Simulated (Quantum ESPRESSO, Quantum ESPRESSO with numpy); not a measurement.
## BeS: Seebeck coefficient, 900 K against p-type doping, fitted and tested on a withheld row

The database entry behind the starting cell differs from later determinations by our own check (0.1 to 0.3 % short, probably kX units), so it need not match the best structure at ambient conditions.

System: BeS, 1 Be and 1 S in the cell, space group F-43m. Cell as run: a = 3.391, b = 3.391, c = 3.391 Å, angles 60.0, 60.0, 60.0°, 2 atoms. From the study “Band extrema and thermoelectric coefficients of BeS”.

Method: DFT LDA, scalar-relativistic, plane waves, PseudoDojo norm-conserving pseudopotentials (Quantum ESPRESSO 7.5). Settings shared by all rows: cutoff 88 Ry. Semilocal functionals usually give gaps that are too small, and light masses that are too light along with them. Without spin–orbit coupling the valence top is threefold; the coupling would split off one band and change the heavy-hole masses.

Mean of the diagonal.

The table, with one value held back:

| p-type doping (cm⁻³) | Seebeck coefficient, 900 K (μV/K) |
| --- | --- |
| 1.000e17 | 928.7 |
| 1.000e18 | 730.3 |
| 3.000e18 | 635.7 |
| 1.000e19 | 532.1 |
| 3.000e19 | 437.7 |
| 1.000e20 | ? |
| 3.000e20 | 243.9 |
| 1.000e21 | 152.0 |

Q: Fit the rows given and predict the Seebeck coefficient, 900 K at p-type doping = 1.000e20 cm⁻³.

**Law.** For a non-degenerate semiconductor the Seebeck coefficient moves by (k/e) ln 10 = 198 μV/K for each decade of carriers, a straight line in log10 n. Only rows with |S| over 200 μV/K (a picked bound, near the onset of degeneracy) and past any maximum of |S| are used. In symbols, S = c0 + c1 log10 n, with Seebeck coefficient, 900 K in μV/K.

**Fit.** Least squares on 6 rows: the means are 18.7385 for log10 n and 584.733 for the value; the sums about the means are Sxx = 7.27229 and Sxy = -1433.7. So c1 = Sxy/Sxx = -197.146 and c0 = 584.733 − c1 × 18.7385 = 4278.95.

| p-type doping (cm⁻³) | log10 n | computed | fit | computed − fit |
| --- | --- | --- | --- | --- |
| 1.000e17 | 17 | 928.7 | 927.47 | 1.23 |
| 1.000e18 | 18 | 730.3 | 730.32 | -0.02 |
| 3.000e18 | 18.477 | 635.7 | 636.28 | -0.58 |
| 1.000e19 | 19 | 532.1 | 533.18 | -1.08 |
| 3.000e19 | 19.477 | 437.7 | 439.14 | -1.44 |
| 3.000e20 | 20.477 | 243.9 | 241.99 | 1.91 |

The slope is -197 μV/K a decade, 99 % of the non-degenerate 198.

**Prediction.** At p-type doping = 1.000e20 cm⁻³, log10 n = 20, so the law predicts 336.03 μV/K. The computed value is 335.1 μV/K, 0.93 below the prediction (0.3 % of it). The row lies between fitted rows, so this is an interpolation. The miss is smaller than the rms residual of the fit, 1.21.

Measured cost of this study's runs, whether or not they are used above (Quantum ESPRESSO's pw.x, LDA, BeS, 2 atoms, cutoff 88 Ry), all on 4 MPI ranks of Arm Neoverse V2, shared host:

| run | k-mesh | dense mesh | runs | wall time |
| --- | --- | --- | --- | --- |
| SCF | 6×6×6 | – | 1 | 1.9 s |
| cell relaxation | 8×8×8 | – | 1 | 13 s |
| SCF | 8×8×8 | – | 1 | 3.7 s |
| states at fixed density | 22×22×22 | 22×22×22 | 1 | 32 s |
| bands at fixed density | – | – | 2 | 5.2 to 11 s each |

Each time is that of one step. Some steps read the files of earlier runs, which need not all be listed here.

[Hosts, paths, dates, database ids (printed as entryN), source tags and the programs' standing remarks are cut or masked in the printed files.]
